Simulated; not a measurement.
# O_i (void) (0) in a 54-atom cell of SiC (F-43m), part 2 of 2

Wanted: the geometry of O_i (void) at charge 0 in SiC (F-43m), and the states that it brings. We take a cell of 54 host atoms with 1 O put in.

Plane-wave PAW DFT, r2SCAN; relaxation and single points of a defect supercell.

So far: Set-up; Relaxing the atoms, r2SCAN.

## (3) Levels and charges at this geometry

Level of this step: plane-wave PAW DFT, r2SCAN; single point of a neutral defect supercell on the structure relaxed with r2SCAN; PAW set soft_1.

This run also reports how far each state near the gap is spread.

q0.point/input.yaml

```yaml
crystal:
  checkpoint: "../q0.relax.run"
  host: checkpoint
basis:
  ecutwfc: 500
  xc_grid: 2
hamiltonian:
  xc: r2scan
  pseudopotentials: { kind: paw, paw: { folder: soft_1 } }
kpoints:
  mp_grid: { grid: [2, 2, 2], shift: [0.5, 0.5, 0.5] }
scf:
  occupations: { method: fixed }
  max_iter: 60
output:
  forces: true
  eigenvalues: true
  charged_corrections:
    epsilon: 7.06
    static_epsilon: 10.43
    defect_position: [0.25, 0.25, 0.916667]
  eigenstates: { localisation: true }
  populations: true
  band_densities: [{ bands: [v1, v1] }, { bands: [c1, c1] }]
  write_density: true
  write_potential: true
  volumetric_format: npy
  elf: true
checkpoint:
  read: "../q0.relax.run"
  write: "../q0.point.run"
  compress: false
  write_wavefunctions: false
  write_every: 100000
```

Launch:

```sh
> dft run input.yaml --threads 4 --pin off --max-ram 7536MiB --backend cpu --events-out ev --progress --plain --runs-dir out
```

Numbers of over 12 decimals in the logs are rounded to 6 here.

What it wrote:

```text
[...]
crystal.checkpoint: the structure is that of <dir>, a `relax` run, at its step 11: its result, under r2scan at a charge of 0 e; 55 atoms read, 0 with a starting moment; crystal.structure_sha256 for this input is
[...]
Crystal: 55 atoms, lattice volume = 558.142 Å³
Basis set: ecut = 500 eV, 14163 PW (Γ), exchange–correlation on 144×144×144 points (8 copies of the dense FFT grid, shifted against one another)
Bands: 166, of which v1, the nominal top of the filled ones, is band 111 counted from 1 (110 counted from 0)
Symmetry: 1 space group operations
[...]
k-points: 4 of 8 (time reversal used)
[...]
Stability of the state it starts from, as read at its close in the unpolarized treatment: not read negative (Ritz values of 1 − χ₀K, real part plus size of imaginary part, from 1.2 to 4.5, by its mixing steps under no symmetry)
[...]
SCF iter   1: F=—  HF=-24627.502149 eV  |F-HF|=—  |Δ(HF+E_count)|=         —  Δρ=1.19e-6  dr2=6.72e-9  dr2_τ=8.36e-10  ethr=9.56e-12  ⟨swp⟩=3.0  Hψ=1549  notcnv=0
[...]
SCF iter   2: F=-24627.502149 eV  HF=-24627.502149 eV  |F-HF|=4.69e-10  |Δ(HF+E_count)|=   1.33e-9  Δρ=7.08e-7  dr2=2.10e-9  dr2_τ=1.78e-10  ethr=3.03e-12  ⟨swp⟩=8.0  Hψ=3424  notcnv=0
SCF 1 converged in 2 iterations: F = -24627.502149 eV  dr2 = 2.10e-9
[...]
SCF converged after 2 iterations
Free energy (F): -24627.502149 eV
[...]
Internal energy: -24627.502149 eV  (E = F + TS)
E sigma→0 (E₀):  -24627.502149 eV
Fermi energy:    9.566317 eV
[...]
--- Forces (eV/Å), atoms counted from 1 ---
  atom   1  Si     0.00008883    -0.00080399    -0.00038495
  atom   2  C      0.00125396     0.00062906     0.00128720
  [... 4 atoms left out ...]
  atom   7  Si    -0.00085906     0.00276566    -0.00097410
  atom   8  C     -0.00052120     0.00168128    -0.00001509
  [... 3 atoms left out ...]
  atom  12  C      0.00066756    -0.00028572    -0.00030928
  [... 6 atoms left out ...]
  atom  19  Si     0.00172376     0.00340546     0.00022849
  atom  20  C     -0.00033351    -0.00260352     0.00031878
  [... 3 atoms left out ...]
  atom  24  C      0.00081699    -0.00057879     0.00181803
  atom  25  Si    -0.00017128     0.00260967    -0.00279096
  [... 3 atoms left out ...]
  atom  29  Si    -0.00066182     0.00386522     0.00051610
  [... 25 atoms left out ...]
  atom  55  O      0.00250850    -0.00908670     0.00169471
  max |Σ_I F_I| component: 5.58e-3 eV/Å
--- Band table (eV) ---
[...]
[... further k-points left out ...]
--- Löwdin populations: 55 sites ---
  site symbol       q [e]
     0     Si      2.9361
     1      C      4.9462
  [... 4 atoms left out ...]
     6     Si      2.8916
     7      C      4.8993
  [... 3 atoms left out ...]
    11      C      4.9460
  [... 6 atoms left out ...]
    18     Si      2.8943
    19      C      4.9374
  [... 3 atoms left out ...]
    23      C      4.9185
    24     Si      2.8707
  [... 3 atoms left out ...]
    28     Si      2.8945
  [... 25 atoms left out ...]
    54      O      6.6199
  spilling = 0.010419 (of n_electrons = 222.000000)
--- Band densities, each state counted as filled ---
  window                                       electrons  max residual (eV)  cut levels
  bands: [v1, v1]                               2.000000             1.0e-9           0
  bands: [c1, c1]                               2.000000             9.8e-5           0
```

It took 28 s on 4 threads of Arm Neoverse V1, shared host; peak memory 2.4 GiB.

From eigenstates.tsv, first k-point; energies on the run's zero. The participation number counts the atoms that a state is spread over, of 55; bands count from 0.

| spin | band | energy (eV) | occupation | participation | largest share on | share |
| --- | --- | --- | --- | --- | --- | --- |
| both | 105 | 8.829 | 2.00 | 36.5 | C6 | 0.06 |
| both | 106 | 8.839 | 2.00 | 36.8 | C44 | 0.06 |
| both | 107 | 9.001 | 2.00 | 26.2 | O55 | 0.10 |
| both | 108 | 9.193 | 2.00 | 23.3 | C28 | 0.09 |
| both | 109 | 9.203 | 2.00 | 24.1 | C44 | 0.10 |
| both | 110 | 9.566 | 2.00 | 27.5 | C20 | 0.08 |
| both | 111 | 9.625 | 0.00 | 23.6 | C8 | 0.12 |
| both | 112 | 12.487 | 0.00 | 50.5 | Si5 | 0.03 |
| both | 113 | 12.501 | 0.00 | 50.4 | Si5 | 0.03 |
| both | 114 | 12.544 | 0.00 | 45.3 | Si5 | 0.04 |
| both | 115 | 13.178 | 0.00 | 49.0 | Si43 | 0.03 |

Valence electrons by atom (Löwdin), nearest atoms first, with the excess over far atoms of the same element, which can also hold differences between inequivalent host sites (the log counts sites from 0):

| atom | distance from the centre (Å) | electrons | excess |
| --- | --- | --- | --- |
| O55 | 0.06 | 6.620 | - |
| Si25 | 1.84 | 2.871 | -0.075 |
| Si19 | 1.84 | 2.894 | -0.051 |
| Si29 | 1.85 | 2.895 | -0.051 |
| Si7 | 1.85 | 2.892 | -0.054 |
| C24 | 2.27 | 4.919 | -0.047 |
| C8 | 2.28 | 4.899 | -0.066 |
| C2 | 2.29 | 4.946 | -0.019 |

Smooth density of the highest filled band in the ac plane at fractional y = 0.250, through the centre, with atoms of O within 0.45 Å of it.

Ten steps, logarithmic in the rise over the least value, from '_' (0.00 Å⁻³) to '@' (0.44 Å⁻³), each cell a mean:
```
....__..--++%%%%++..::::..__________________________
__..__..==%%@@@@##--__::....________________________
________::##@@%%**--__......________________________
__________--****==..____....________________________
____________..::::..________________________________
________________..__________________________________
____________......::..______________________________
______________....::::..____________________________
__________________......____________________________
____________________________________________________
____________________________________________________
____________________________________________________
____________________________________________________
____________________________________________________
____________________________________________________
____________________________________________________
____________________________________________________
____________________________________________________
____________________________________________________
__________....______________________________________
________......::..__________________________________
..__________..::::::______________________________..
::..______..__..::--::..__________________________..
::::..__..==++==..::--::__________________________..
```
Columns run along a (9.2 Å), rows up along c (9.2 Å). Atoms in or near the plane, at fractional coordinates: O at (0.25, 0.92).

Smooth density of the lowest empty band in the ac plane at fractional y = 0.250, through the centre, with atoms of O within 0.45 Å of it.

Ten steps, logarithmic in the rise over the least value, from '_' (0.00 Å⁻³) to '@' (0.37 Å⁻³), each cell a mean:
```
......--**@@%%++........____________________________
______..==##@@%%++..________________________________
__________::##@@%%==________________________________
____________==####++..______________________________
______________--==--________________________________
________________....________________________________
______________..::::::....__________________________
______________..::----::..__________________________
________________....::....__________________________
____________________________________________________
____________________________________________________
____________________________________________________
____________________________________________________
____________________________________________________
..__________________________________________________
____________________________________________________
____________________________________________________
____________________________________________________
____________________________________________________
____________________________________________________
..............______________________________________
......________........____________________________..
::..____....____::::::..__________________________..
::::..::++**==....::::..____________________________
```
Columns run along a (9.2 Å), rows up along c (9.2 Å). Atoms in or near the plane, at fractional coordinates: O at (0.25, 0.92).

Electrostatic potential energy in the ac plane at fractional y = 0.250, through the centre, with atoms of O within 0.45 Å of it. With pseudopotentials it is smooth inside the atoms' cores, unlike the true potential.

Ten even steps from '0' (-22 eV) to '9' (13 eV), each cell a mean:
```
42365002531479998633689998
87677000276789999887789999
99999500078899999999999999
99999963489999999999999999
89999987778999987789999987
46899986336899985457999975
02689985102799985104799973
10379997300589986201589985
53478999753589998633589997
87788999987889999877789999
99999999999999999999999999
99999999999999999999999999
78999988789999987789999987
36899986447999985458999974
01589986202799984114899972
10379997300489986201689985
53478998743579998633689998
87788999987789999877789999
99999999999999999999999999
99999999999999999999999999
88999988889999987789999987
46899986457999985458999975
01589985102799984004899973
00268666200489986201689985
```
Columns run along a (9.2 Å; values clipped at the 3rd and 97th percentile), rows up along c (9.2 Å). Atoms in or near the plane, at fractional coordinates: O at (0.25, 0.92).

From the caveats of place-levels on the r2SCAN run of this state at a 2×2×2 shifted mesh, each cut to its opening words:

- charge 0: its alignment with the host at atomic sites is doubtful: the mean over the far sites moves by +0.1018 eV from their farther parts to their nearer, more than [...]
- charge 0: filled levels lie above empty ones at the fixed electron count

## (4) Outcome

```yaml
charge: 0
total_moment: none, the run has no spin polarisation
energy_over_the_lowest_state_of_this_charge_uncorrected: 0.08 eV
energy_gained_in_the_first_finished_relaxation_of_this_state_as_set_up: 3.09 eV, from the start as set up
largest_displacement_from_the_places_given_at_the_start: 0.13 Å
neighbours_of_o55: Si 1.78, Si 1.86, Si 1.87, Si 1.88, C 2.25, C 2.28, C 2.28, C 2.30, C 2.33, C 2.33 Å
states_at_the_filling_edge: highest filled above lowest empty
```

What this shows: At charge 0 the cell relaxes by 3.09 eV from its start (a figure that depends in part on that start) in its first finished relaxation; after the last one (r2SCAN) atoms stand up to 0.13 Å from the places given at the start. place-levels (r2SCAN) holds charge 0 at 2 μB (lowest) and 0 μB (0.08 eV over the lowest), and puts (0/−1) at 0.24 eV above the valence top, with a gap of 1.71 eV. Another run of this charge, with another spin or start, lies 0.08 eV lower under r2SCAN at a 2×2×2 shifted mesh, a margin that sampling or further relaxation can turn. The energy fell by 3.091 eV from the randomly displaced start; against the sites as typed, C20 ends farthest off, by 0.13 Å, once the mean shift is taken out. Under r2SCAN at a 2×2×2 shifted mesh, the highest filled level lies above the lowest empty one, over k-points or spin channels, which fixed occupations don't describe. What this leaves open: r2SCAN makes the gap too small and tends to spread out bound carriers.

[Logs are printed without paths, hosts, clocks, repeated set-up lines and the standing remarks that a program may print on its own settings, such as how far it seeks lower states.]

[Hosts, paths, dates, database ids (printed as entryN), source tags and the programs' standing remarks are cut or masked in the printed files.]

[A defect's name tells the site on which it was built; relaxed atoms can leave that site.]

[For some hosts the program warned that the k-mesh of the response run may be too coarse for force constants and the static dielectric constant; such warnings are not shown here.]
